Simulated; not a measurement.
## The hydrogen on a lattice site H_O in CaO (Fm-3m) at charge 0

Wanted: the geometry of H_O at charge 0 in CaO (Fm-3m), and the states that it brings. We take a cell of 54 host atoms with 1 O taken out and 1 H put in.

Main program and level: unnamed code; plane-wave PAW DFT, r2SCAN; relaxation and single points of a defect supercell.

## Step 1: Set-up

The cell holds 54 atoms: 27 Ca, 26 O and 1 H. Its edges and angles: a = 10.173 Å, b = 10.173 Å, c = 10.173 Å, α = 60.0°, β = 60.0°, γ = 60.0°. It derives from CaO (space group Fm-3m). Nearest the centre at fractional (0.500, 0.500, 0.500): H28 at 0.00 Å, Ca51 at 2.40 Å, Ca47 at 2.40 Å, Ca35 at 2.40 Å, Ca45 at 2.40 Å, Ca29 at 2.40 Å, Ca33 at 2.40 Å, O22 at 3.39 Å.

The host's dielectric constants go in as inputs: 3.85 for the electrons alone, 16.67 with the ions, computed on the host (DFPT, PBEsol, on the r2SCAN cell), and a cell off the functional's own equilibrium shifts the ionic part.

The cell's shortest repeat is 10.2 Å.

Spin is on, and the cell's moment is fixed at 1 μB.

## Step 2: Relaxing the atoms, r2SCAN

Each atom starts 0.05 Å or so off its site in a random direction: a symmetric start keeps its symmetry, and would miss off-centre moves and Jahn–Teller distortions. Forces are taken at one point at (¼, ¼, ¼). The electron count is odd, so at least one spin is unpaired; this run locks the moment at 1 μB.

q0_M1.relax/input.yaml

```yaml
crystal:
  lattice:
    - [0.0, 7.19307716, 7.19307716]
    - [7.19307716, 0.0, 7.19307716]
    - [7.19307716, 7.19307716, 0.0]
  atoms:
    - { symbol: Ca, position: [0.0, 0.0, 0.0] }
    - { symbol: O, position: [0.16666667, 0.16666667, 0.16666667] }
    - { symbol: Ca, position: [0.0, 0.0, 0.33333333] }
    - { symbol: O, position: [0.16666667, 0.16666667, 0.5] }
    - { symbol: Ca, position: [0.0, 0.0, 0.66666667] }
    - { symbol: O, position: [0.16666667, 0.16666667, 0.83333333] }
    - { symbol: Ca, position: [0.0, 0.33333333, 0.0] }
    - { symbol: O, position: [0.16666667, 0.5, 0.16666667] }
    - { symbol: Ca, position: [0.0, 0.33333333, 0.33333333] }
    - { symbol: O, position: [0.16666667, 0.5, 0.5] }
    - { symbol: Ca, position: [0.0, 0.33333333, 0.66666667] }
    - { symbol: O, position: [0.16666667, 0.5, 0.83333333] }
    - { symbol: Ca, position: [0.0, 0.66666667, 0.0] }
    - { symbol: O, position: [0.16666667, 0.83333333, 0.16666667] }
    - { symbol: Ca, position: [0.0, 0.66666667, 0.33333333] }
    - { symbol: O, position: [0.16666667, 0.83333333, 0.5] }
    - { symbol: Ca, position: [0.0, 0.66666667, 0.66666667] }
    - { symbol: O, position: [0.16666667, 0.83333333, 0.83333333] }
    - { symbol: Ca, position: [0.33333333, 0.0, 0.0] }
    - { symbol: O, position: [0.5, 0.16666667, 0.16666667] }
    - { symbol: Ca, position: [0.33333333, 0.0, 0.33333333] }
    - { symbol: O, position: [0.5, 0.16666667, 0.5] }
    - { symbol: Ca, position: [0.33333333, 0.0, 0.66666667] }
    - { symbol: O, position: [0.5, 0.16666667, 0.83333333] }
    - { symbol: Ca, position: [0.33333333, 0.33333333, 0.0] }
    - { symbol: O, position: [0.5, 0.5, 0.16666667] }
    - { symbol: Ca, position: [0.33333333, 0.33333333, 0.33333333] }
    - { symbol: H, position: [0.5, 0.5, 0.5] }
    - { symbol: Ca, position: [0.33333333, 0.33333333, 0.66666667] }
    - { symbol: O, position: [0.5, 0.5, 0.83333333] }
    - { symbol: Ca, position: [0.33333333, 0.66666667, 0.0] }
    - { symbol: O, position: [0.5, 0.83333333, 0.16666667] }
    - { symbol: Ca, position: [0.33333333, 0.66666667, 0.33333333] }
    - { symbol: O, position: [0.5, 0.83333333, 0.5] }
    - { symbol: Ca, position: [0.33333333, 0.66666667, 0.66666667] }
    - { symbol: O, position: [0.5, 0.83333333, 0.83333333] }
    - { symbol: Ca, position: [0.66666667, 0.0, 0.0] }
    - { symbol: O, position: [0.83333333, 0.16666667, 0.16666667] }
    - { symbol: Ca, position: [0.66666667, 0.0, 0.33333333] }
    - { symbol: O, position: [0.83333333, 0.16666667, 0.5] }
    - { symbol: Ca, position: [0.66666667, 0.0, 0.66666667] }
    - { symbol: O, position: [0.83333333, 0.16666667, 0.83333333] }
    - { symbol: Ca, position: [0.66666667, 0.33333333, 0.0] }
    - { symbol: O, position: [0.83333333, 0.5, 0.16666667] }
    - { symbol: Ca, position: [0.66666667, 0.33333333, 0.33333333] }
    - { symbol: O, position: [0.83333333, 0.5, 0.5] }
    - { symbol: Ca, position: [0.66666667, 0.33333333, 0.66666667] }
    - { symbol: O, position: [0.83333333, 0.5, 0.83333333] }
    - { symbol: Ca, position: [0.66666667, 0.66666667, 0.0] }
    - { symbol: O, position: [0.83333333, 0.83333333, 0.16666667] }
    - { symbol: Ca, position: [0.66666667, 0.66666667, 0.33333333] }
    - { symbol: O, position: [0.83333333, 0.83333333, 0.5] }
    - { symbol: Ca, position: [0.66666667, 0.66666667, 0.66666667] }
    - { symbol: O, position: [0.83333333, 0.83333333, 0.83333333] }
  host:
    repeats: [3, 3, 3]
    atoms:
      - { symbol: Ca, position: [0.0, 0.0, 0.0] }
      - { symbol: O, position: [0.5, 0.5, 0.5] }
basis:
  ecutwfc: 500
  xc_grid: 2
hamiltonian:
  xc: r2scan
  pseudopotentials: { kind: paw, paw: { folder: soft_1 } }
kpoints:
  mp_grid: { grid: [1, 1, 1], shift: [0.25, 0.25, 0.25] }
magnetization:
  spin_polarized: true
  initial_magnetization: 1
  spin_locking: { lock_magnetization: hard }
scf:
  occupations: { method: fixed }
  max_iter: 100
output:
  forces: true
  charged_corrections:
    epsilon: 3.85
    static_epsilon: 16.67
    defect_position: [0.5, 0.5, 0.5]
relax:
  f_tol: 0.02
  max_steps: 80
  random_displacement: { amplitude: 0.05, seed: 1965 }
checkpoint:
  write: "../q0_M1.relax.run"
  compress: false
  write_wavefunctions: true
  write_every: 100000
```

The run is started by

```console
$ dft run input.yaml --threads 4 --pin off --max-ram 15073MiB --backend cpu --events-out ev --progress --plain --runs-dir out
```

Numbers of over 12 decimals in the logs are rounded to 6 here.

Output:

```text
[... repeated set-up lines and file paths are left out, and long positions are rounded to six places ...]
Warning: This run holds its total moment fixed (magnetization.spin_locking.lock_magnetization: hard) and mixes its density by anderson or broyden (scf.mixing.algorithm, typed or taken by auto). [...]
Engine: dft, aarch64-unknown-linux-gnu
Pseudopotentials: kind: paw
Pseudopotential: Ca, paw, valence charge 10, recommended cutoff 500 eV (meta_gga), soft_1/Ca.paw
Pseudopotential: O, paw, valence charge 6, recommended cutoff 500 eV (meta_gga), soft_1/O.paw
Pseudopotential: H, paw, valence charge 1, recommended cutoff 500 eV (meta_gga), soft_1/H.paw
Functional definition: r2SCAN
  parameter k0 = 0.174
  parameter k1 = 0.065
  parameter a1 = 4.9479
  exchange = r2scan_x(k0 = k0, k1 = k1, a1 = a1)
  correlation = r2scan_c
Crystal: 54 atoms, lattice volume = 744.345 Å³
Basis set: ecut = 500 eV, 18883 PW (Γ), exchange–correlation on 150×150×150 points (8 copies of the dense FFT grid, shifted against one another)
Bands: 268, of which v1, the nominal top of the filled ones, is band 214 counted from 1 (213 counted from 0)
Symmetry: 1 space group operations
k-points: 1
Non-local potential: Ca, projectors of the file, l = 0: 3, l = 1: 2, l = 2: 2
Non-local potential: O, projectors of the file, l = 0: 2, l = 1: 2, l = 2: 1
Non-local potential: H, projectors of the file, l = 0: 2, l = 1: 1
PAW form: soft (Blöchl's): semilocal exchange-correlation on the pseudo side does not see the compensation charge
PAW frozen core: Ca, regenerated for the run's functional (the file was generated under x = pbe(κ = 0.804, μ = 0.219515), c = pbe(β = 0.066725))
PAW frozen core: O, regenerated for the run's functional (the file was generated under x = pbe(κ = 0.804, μ = 0.219515), c = pbe(β = 0.066725))
PAW one-centre angular grid: Ca, 302 points (default); XC on 160 Gauss nodes
PAW one-centre angular grid: O, 302 points (default); XC on 160 Gauss nodes
PAW one-centre angular grid: H, 302 points (default); XC on 160 Gauss nodes
Initial density: superposition of atomic densities (chi_scale 0.1, normalization cell, long waves kept (reshape's long-wave potential 0.34 eV rms))
Starting moments: Σ|m| = 1 μB on 54 of 54 sites
Initial wavefunctions: pseudopotential atomic-orbital guess
Functional: x = r2scan, c = r2scan; τ floored in thin density (d = 2e-4 eV/Å³)
SCF iter   1: F=—  HF=-64088.175372 eV  |F-HF|=—  |Δ(HF+E_count)|=         —  Δρ=4.63e-2 (↑4.63e-2 ↓4.56e-2)  dr2=5.99e1  dr2_τ=3.15e-1  dr2_m=3.95e-2  M=1.000 μB ∫|m|=1.031 μB  β_m=1.20  ethr=3.10e-3  ⟨swp⟩=8.0  Hψ=2267  notcnv=0  defer=104
preconditioner: auto → Resta (q_TF=auto, 2.487 Å⁻¹)  ε∞=3.1  [insulator: Δε(μ)=0.209 eV  Ē_g=18.308 eV  n_scr=180 (ndim 8)  ℏωp=26.3 eV  f_vac=0.000  ε∞_Penn≈3.1]
spin=Collinear: Resta preconditioning applied to the charge; magnetization (m = ρ↑ − ρ↓) channel mixes plain (no charge-response kernel on spin).
SCF iter   2: F=—  HF=-64081.401841 eV  |F-HF|=—  |Δ(HF+E_count)|=    6.77e0  Δρ=1.89e-2 (↑1.88e-2 ↓1.89e-2)  dr2=1.18e1  dr2_τ=2.36e-1  dr2_m=2.74e-3  M=1.000 μB ∫|m|=1.079 μB  β_m=1.20  ethr=3.10e-3  ⟨swp⟩=5.5  Hψ=1189  notcnv=0  defer=102  κ⁻¹=1.0e0(r=1)
SCF iter   3: F=—  HF=-64080.973538 eV  |F-HF|=—  |Δ(HF+E_count)|=   4.28e-1  Δρ=1.20e-2 (↑1.19e-2 ↓1.20e-2)  dr2=4.97e0  dr2_τ=5.00e-2  dr2_m=2.77e-4  M=1.000 μB ∫|m|=1.081 μB  β_m=1.20  ethr=2.77e-3  ⟨swp⟩=3.5  Hψ=598  notcnv=0  defer=102  κ⁻¹=3.4e-2(r=2)
SCF iter   4: F=—  HF=-64082.183987 eV  |F-HF|=—  |Δ(HF+E_count)|=    1.21e0  Δρ=4.73e-3 (↑4.73e-3 ↓4.72e-3)  dr2=6.20e-1  dr2_τ=8.53e-3  dr2_m=2.11e-3  M=1.000 μB ∫|m|=1.076 μB  β_m=1.20  ethr=1.16e-3  ⟨swp⟩=4.5  Hψ=881  notcnv=0  defer=103  κ⁻¹=7.2e-3(r=3)
SCF iter   5: F=—  HF=-64082.348085 eV  |F-HF|=—  |Δ(HF+E_count)|=   1.64e-1  Δρ=3.03e-3 (↑3.03e-3 ↓2.92e-3)  dr2=2.44e-1  dr2_τ=3.82e-3  dr2_m=2.96e-4  M=1.000 μB ∫|m|=1.089 μB  β_m=1.20  ethr=1.45e-4  ⟨swp⟩=3.5  Hψ=750  notcnv=0  defer=107  κ⁻¹=6.5e-4(r=4)
SCF iter   6: F=—  HF=-64082.365935 eV  |F-HF|=—  |Δ(HF+E_count)|=   1.78e-2  Δρ=1.18e-3 (↑1.08e-3 ↓1.18e-3)  dr2=2.87e-2  dr2_τ=6.03e-4  dr2_m=1.91e-3  M=1.000 μB ∫|m|=1.103 μB  β_m=1.20  ethr=5.72e-5  ⟨swp⟩=6.5  Hψ=913  notcnv=0  defer=106  κ⁻¹=3.9e-4(r=5)
SCF iter   7: F=—  HF=-64082.391067 eV  |F-HF|=—  |Δ(HF+E_count)|=   2.51e-2  Δρ=7.65e-4 (↑7.65e-4 ↓4.80e-4)  dr2=2.54e-2  dr2_τ=1.51e-4  dr2_m=8.69e-4  M=1.000 μB ∫|m|=1.094 μB  β_m=1.20  ethr=6.72e-6  ⟨swp⟩=4.5  Hψ=1024  notcnv=0  defer=103  κ⁻¹=8.5e-5(r=6)
SCF iter   8: F=—  HF=-64082.392424 eV  |F-HF|=—  |Δ(HF+E_count)|=   1.36e-3  Δρ=5.48e-4 (↑5.48e-4 ↓3.77e-4)  dr2=1.47e-2  dr2_τ=8.46e-5  dr2_m=2.75e-4  M=1.000 μB ∫|m|=1.090 μB  β_m=1.20  ethr=5.96e-6  ⟨swp⟩=4.0  Hψ=688  notcnv=0  defer=104  κ⁻¹=2.0e-5(r=7)
SCF iter   9: F=—  HF=-64082.391943 eV  |F-HF|=—  |Δ(HF+E_count)|=   4.81e-4  Δρ=1.62e-4 (↑1.58e-4 ↓1.62e-4)  dr2=4.75e-4  dr2_τ=1.77e-5  dr2_m=1.36e-5  M=1.000 μB ∫|m|=1.087 μB  β_m=1.20  ethr=3.45e-6  ⟨swp⟩=5.0  Hψ=716  notcnv=0  defer=105  κ⁻¹=4.6e-6(r=8)
SCF iter  10: F=—  HF=-64082.393621 eV  |F-HF|=—  |Δ(HF+E_count)|=   1.68e-3  Δρ=1.11e-4 (↑1.11e-4 ↓1.04e-4)  dr2=2.58e-4  dr2_τ=7.67e-6  dr2_m=3.43e-6  M=1.000 μB ∫|m|=1.086 μB  β_m=1.20  ethr=1.11e-7  ⟨swp⟩=3.5  Hψ=908  notcnv=0  defer=105  κ⁻¹=7.6e-6(r=8)
SCF iter  11: F=—  HF=-64082.393706 eV  |F-HF|=—  |Δ(HF+E_count)|=   8.50e-5  Δρ=6.54e-5 (↑6.53e-5 ↓6.54e-5)  dr2=9.61e-5  dr2_τ=2.84e-6  dr2_m=5.08e-7  M=1.000 μB ∫|m|=1.086 μB  β_m=1.20  ethr=6.03e-8  ⟨swp⟩=3.0  Hψ=801  notcnv=0  defer=105  κ⁻¹=6.8e-6(r=8)
SCF iter  12: F=—  HF=-64082.393778 eV  |F-HF|=—  |Δ(HF+E_count)|=   7.18e-5  Δρ=2.73e-5 (↑2.73e-5 ↓2.34e-5)  dr2=1.50e-5  dr2_τ=3.55e-7  dr2_m=9.22e-7  M=1.000 μB ∫|m|=1.086 μB  β_m=1.20  ethr=2.25e-8  ⟨swp⟩=3.5  Hψ=870  notcnv=0  defer=105  κ⁻¹=3.0e-5(r=8)
SCF iter  13: F=—  HF=-64082.393784 eV  |F-HF|=—  |Δ(HF+E_count)|=   5.61e-6  Δρ=2.18e-5 (↑2.18e-5 ↓1.84e-5)  dr2=1.05e-5  dr2_τ=2.13e-7  dr2_m=2.77e-7  M=1.000 μB ∫|m|=1.086 μB  β_m=1.20  ethr=2.34e-9  ⟨swp⟩=5.5  Hψ=1343  notcnv=0  κ⁻¹=4.5e-6(r=8)
SCF iter  14: F=—  HF=-64082.393786 eV  |F-HF|=—  |Δ(HF+E_count)|=   2.70e-6  Δρ=1.23e-5 (↑1.23e-5 ↓1.12e-5)  dr2=2.44e-6  dr2_τ=6.73e-8  dr2_m=4.50e-8  M=1.000 μB ∫|m|=1.086 μB  β_m=1.20  ethr=2.34e-9  ⟨swp⟩=4.5  Hψ=1240  notcnv=0  κ⁻¹=2.0e-5(r=8)
SCF iter  15: F=-64082.393787 eV  HF=-64082.393787 eV  |F-HF|=3.53e-8  |Δ(HF+E_count)|=   1.15e-6  Δρ=2.99e-6 (↑2.89e-6 ↓2.99e-6)  dr2=1.79e-7  dr2_τ=2.71e-9  dr2_m=5.88e-9  M=1.000 μB ∫|m|=1.086 μB  ethr=5.71e-10  ⟨swp⟩=3.5  Hψ=1063  notcnv=0
[...]
relax step   4: F+E_penalty+E_count = -64083.38766157 eV  Δ(F+E_penalty+E_count) = -5.372e-3 eV  max|allowed force component| = 4.641e-2 eV/Å  Δτ_max = 0.0211 Å  (9 SCF iters, dr2 threshold 4.34e-7 eV, accepted)
relax step   5: F+E_penalty+E_count = -64083.38828511 eV  Δ(F+E_penalty+E_count) = -6.235e-4 eV  max|allowed force component| = 3.295e-2 eV/Å  Δτ_max = 0.0080 Å  (8 SCF iters, accepted)
SCF iter   1: F=—  HF=-64083.386503 eV  |F-HF|=—  |Δ(HF+E_count)|=         —  Δρ=1.59e-4 (↑1.59e-4 ↓1.56e-4)  dr2=6.70e-4  dr2_τ=1.78e-3  dr2_m=1.46e-6  M=1.000 μB ∫|m|=1.136 μB  β_m=1.20  ethr=1.52e-6  ⟨swp⟩=6.0  Hψ=1372  notcnv=0  defer=104
SCF iter   2: F=—  HF=-64083.387930 eV  |F-HF|=—  |Δ(HF+E_count)|=   1.43e-3  Δρ=9.39e-5 (↑9.37e-5 ↓9.39e-5)  dr2=2.40e-4  dr2_τ=4.93e-6  dr2_m=9.35e-8  M=1.000 μB ∫|m|=1.136 μB  β_m=1.20  ethr=1.57e-7  ⟨swp⟩=2.0  Hψ=1001  notcnv=0  defer=105  κ⁻¹=1.0e0(r=1)
SCF iter   3: F=—  HF=-64083.387891 eV  |F-HF|=—  |Δ(HF+E_count)|=   3.87e-5  Δρ=5.43e-5 (↑5.43e-5 ↓5.41e-5)  dr2=7.23e-5  dr2_τ=1.38e-6  dr2_m=1.42e-8  M=1.000 μB ∫|m|=1.136 μB  β_m=1.20  ethr=5.63e-8  ⟨swp⟩=2.5  Hψ=817  notcnv=0  defer=94  κ⁻¹=2.9e-2(r=2)
SCF iter   4: F=—  HF=-64083.389323 eV  |F-HF|=—  |Δ(HF+E_count)|=   1.43e-3  Δρ=2.08e-5 (↑2.04e-5 ↓2.08e-5)  dr2=8.39e-6  dr2_τ=2.35e-7  dr2_m=1.10e-8  M=1.000 μB ∫|m|=1.136 μB  β_m=1.20  ethr=1.69e-8  ⟨swp⟩=2.0  Hψ=777  notcnv=0  defer=92  κ⁻¹=1.8e-3(r=3)
SCF iter   5: F=—  HF=-64083.389325 eV  |F-HF|=—  |Δ(HF+E_count)|=   1.21e-6  Δρ=8.90e-6 (↑8.88e-6 ↓8.90e-6)  dr2=1.68e-6  dr2_τ=4.23e-8  dr2_m=3.69e-9  M=1.000 μB ∫|m|=1.136 μB  β_m=1.20  ethr=1.96e-9  ⟨swp⟩=2.0  Hψ=595  notcnv=0  defer=92  κ⁻¹=2.2e-4(r=4)
SCF iter   6: F=—  HF=-64083.389325 eV  |F-HF|=—  |Δ(HF+E_count)|=   8.32e-8  Δρ=2.71e-6 (↑2.54e-6 ↓2.71e-6)  dr2=1.75e-7  dr2_τ=4.13e-9  dr2_m=4.13e-9  M=1.000 μB ∫|m|=1.136 μB  β_m=1.20  ethr=3.95e-10  ⟨swp⟩=2.0  Hψ=815  notcnv=0  defer=92  κ⁻¹=4.3e-5(r=5)
SCF iter   7: F=—  HF=-64083.389325 eV  |F-HF|=—  |Δ(HF+E_count)|=   5.13e-8  Δρ=1.75e-6 (↑1.68e-6 ↓1.75e-6)  dr2=4.46e-8  dr2_τ=1.53e-9  dr2_m=6.97e-10  M=1.000 μB ∫|m|=1.136 μB  β_m=1.20  ethr=2.34e-11  ⟨swp⟩=3.0  Hψ=1398  notcnv=0  κ⁻¹=1.3e-5(r=6)
SCF iter   8: F=-64083.389325 eV  HF=-64083.389325 eV  |F-HF|=4.23e-9  |Δ(HF+E_count)|=   2.31e-8  Δρ=8.69e-7 (↑8.57e-7 ↓8.69e-7)  dr2=8.94e-9  dr2_τ=3.48e-10  dr2_m=5.77e-11  M=1.000 μB ∫|m|=1.136 μB  ethr=1.04e-11  ⟨swp⟩=2.5  Hψ=1051  notcnv=0
SCF 6 converged in 8 iterations: F = -64083.389325 eV  dr2 = 8.94e-9
relax step   6: F+E_penalty+E_count = -64083.38932479 eV  Δ(F+E_penalty+E_count) = -1.040e-3 eV  max|allowed force component| = 4.450e-3 eV/Å  Δτ_max = 0.0039 Å  (8 SCF iters, accepted)
NSCF: frozen V_eff on 1 k-points
the band table was solved once a step of the walk had ended and its energy, with any forces and stress, was formed, with the checks that follow a solve (2447 applications of the Hamiltonian). They found nothing against the state; [...]
iter 1 solved again at ethr=2.09e-12 eV; its pass at ethr=3.10e-3 eV (dr2=8.93e-9 eV) is discarded
SCF iter   1: F=—  HF=-64083.389325 eV  |F-HF|=—  |Δ(HF+E_count)|=         —  Δρ=8.70e-7 (↑8.59e-7 ↓8.70e-7)  dr2=8.92e-9  dr2_τ=3.50e-10  dr2_m=6.07e-11  M=1.000 μB ∫|m|=1.136 μB  β_m=1.20  ethr=2.09e-12  ⟨swp⟩=2.0  Hψ=1743  notcnv=0
SCF iter   2: F=-64083.389325 eV  HF=-64083.389325 eV  |F-HF|=2.94e-9  |Δ(HF+E_count)|=   2.31e-9  Δρ=6.29e-7 (↑6.29e-7 ↓6.26e-7)  dr2=4.86e-9  dr2_τ=2.11e-10  dr2_m=4.63e-12  M=1.000 μB ∫|m|=1.136 μB  ethr=2.09e-12  ⟨swp⟩=2.0  Hψ=941  notcnv=0
SCF 7 converged in 2 iterations: F = -64083.389325 eV  dr2 = 4.86e-9
NSCF: frozen V_eff on 1 k-points
the band table was solved once a step of the walk had ended and its energy, with any forces and stress, was formed, with the checks that follow a solve (1734 applications of the Hamiltonian). They found nothing against the state; [...]
SCF converged after 2 iterations
Stability not checked: this state was not tested for a lower state beside it, because the mixer in use, unlike msr1, does not test its closes by its own steps (another_mixer; see scf.mixing.algorithm and scf.lower_state_search)
Magnetization: 1.0000 μB (214.0000 up, 213.0000 down)
Absolute magnetization: 1.1380 μB (∫|ρ↑−ρ↓|, with the PAW one-centre terms)
Spin contamination: 0.0004 ħ² per cell (⟨S²⟩ above its minimum at these occupations)
Per-site moments (μB) at R_I (Å): [(0.022120, 0.990980), (-0.000467638, 0.986587), (0.013865, 0.986704), [... 51 left out ...]
Free energy (F): -64083.389325 eV
Harris-Foulkes:  -64083.389325 eV  (|F-HF|=2.94e-9)
Internal energy: -64083.389325 eV  (E = F + TS)
E sigma→0 (E₀):  -64083.389325 eV
Fermi energy:    11.958342 (↑ 11.958342, ↓ 7.245811) eV
--- Per-component energies (eV) ---
  E_band       = -3066.077097
  E_kinetic    = 11372.197021
  E_local      = -24137.379739  (includes V_loc(G=0)·N_el)
  E_nonlocal   = 3764.447340
  E_hartree    = 8061.433517
  E_xc         = -5342.396197
  E_vxc        = -7605.515299  (∫ρ·V_xc dr)
  E_paw        = -27803.198110  (= ΣΔE_a)
  E_vpaw       = -3049.006361  (= ΣTr[D̂ρ^β])
  E_aug_tail   = 0.006842  (compensation charges beyond the density's cutoff)
  E_vtau       = 466.306148  (kinetic-family band-sum trace: ∫τ·v_τ [+ j·A + Jᵃ·Aᵃ] dr)
  E_ewald      = -29991.711560
  E_core_change = -6.788439  (= ΣΔE_core)
  E_smearing   = -0.000000  (= −TS)
  E_closure    = -0.000000  (closes the sum)
  Σ components = -64083.389325   (vs F -64083.389325, Δ=0.00e0)
--- Forces (eV/Å), atoms counted from 1 ---
  atom   1  Ca    -0.00037421     0.00116371     0.00112038
  atom   2  O      0.00084262    -0.00022614    -0.00093052
  [... 9 atoms left out ...]
  atom  12  O     -0.00138846     0.00139868     0.00095404
  [... 15 atoms left out ...]
  atom  28  H     -0.00125119     0.00188678     0.00068250
  atom  29  Ca    -0.00048335    -0.00104650    -0.00122146
  atom  30  O     -0.00031770    -0.00070587     0.00050200
  [... 1 atom left out ...]
  atom  32  O     -0.00146760     0.00280080    -0.00117688
  atom  33  Ca    -0.00052786    -0.00019354    -0.00156829
  [... 1 atom left out ...]
  atom  35  Ca     0.00308822     0.00186970     0.00108539
  [... 9 atoms left out ...]
  atom  45  Ca     0.00115258    -0.00144835    -0.00046602
  [... 1 atom left out ...]
  atom  47  Ca     0.00188754    -0.00167947     0.00036745
  [... 3 atoms left out ...]
  atom  51  Ca     0.00270276     0.00177024     0.00006933
  [... 3 atoms left out ...]
  max |Σ_I F_I| component: 5.61e-2 eV/Å
--- Band table (eV) ---
  k-point 0 ↑: bands = ["-31.7244", "-31.6993", "-31.6957", "-31.6955", [... 260 left out ...] "15.7487", "15.7869", "15.7870", "15.8551"]
  k-point 0 ↓: bands = ["-31.6969", "-31.6715", "-31.6679", "-31.6677", [... 260 left out ...] "15.7834", "15.8236", "15.8237", "15.8824"]
--- Relaxed structure (6 steps of the walk, 6 accepted, 0 SCFs on fresh bases) ---
  F+E_penalty+E_count = -64083.38932479 eV   max|allowed force component| = 4.450e-3 eV/Å
  atoms:
    - { symbol: Ca, position: [0.000433, -0.000347, 0.000201] }
    - { symbol: O, position: [0.167235, 0.166323, 0.166913] }
    [... 9 atoms left out ...]
    - { symbol: O, position: [0.169778, 0.499655, 0.830856] }
    [... 15 atoms left out ...]
    - { symbol: H, position: [0.500286, 0.499768, 0.500181] }
    - { symbol: Ca, position: [0.327406, 0.326558, 0.672612] }
    - { symbol: O, position: [0.500480, 0.499611, 0.832001] }
    [... 1 atom left out ...]
    - { symbol: O, position: [0.500426, 0.830344, 0.169510] }
    - { symbol: Ca, position: [0.327409, 0.672049, 0.327098] }
    [... 1 atom left out ...]
    - { symbol: Ca, position: [0.328074, 0.672668, 0.673231] }
    [... 9 atoms left out ...]
    - { symbol: Ca, position: [0.672887, 0.326545, 0.327125] }
    [... 1 atom left out ...]
    - { symbol: Ca, position: [0.673558, 0.327191, 0.673275] }
    [... 3 atoms left out ...]
    - { symbol: Ca, position: [0.673535, 0.672691, 0.327747] }
    [... 3 atoms left out ...]
```

Run time: 4.4 min. Hardware: 4 threads of Arm Neoverse V1, shared host; peak memory 3.2 GiB.

(Part 1 of 2 ends here.)

[Logs are printed without paths, hosts, clocks, repeated set-up lines and the standing remarks that a program may print on its own settings, such as how far it seeks lower states.]

[Hosts, paths, dates, database ids (printed as entryN), source tags and the programs' standing remarks are cut or masked in the printed files.]

[A defect's name tells the site on which it was built; relaxed atoms can leave that site.]

[For some hosts the program warned that the k-mesh of the response run may be too coarse for force constants and the static dielectric constant; such warnings are not shown here.]
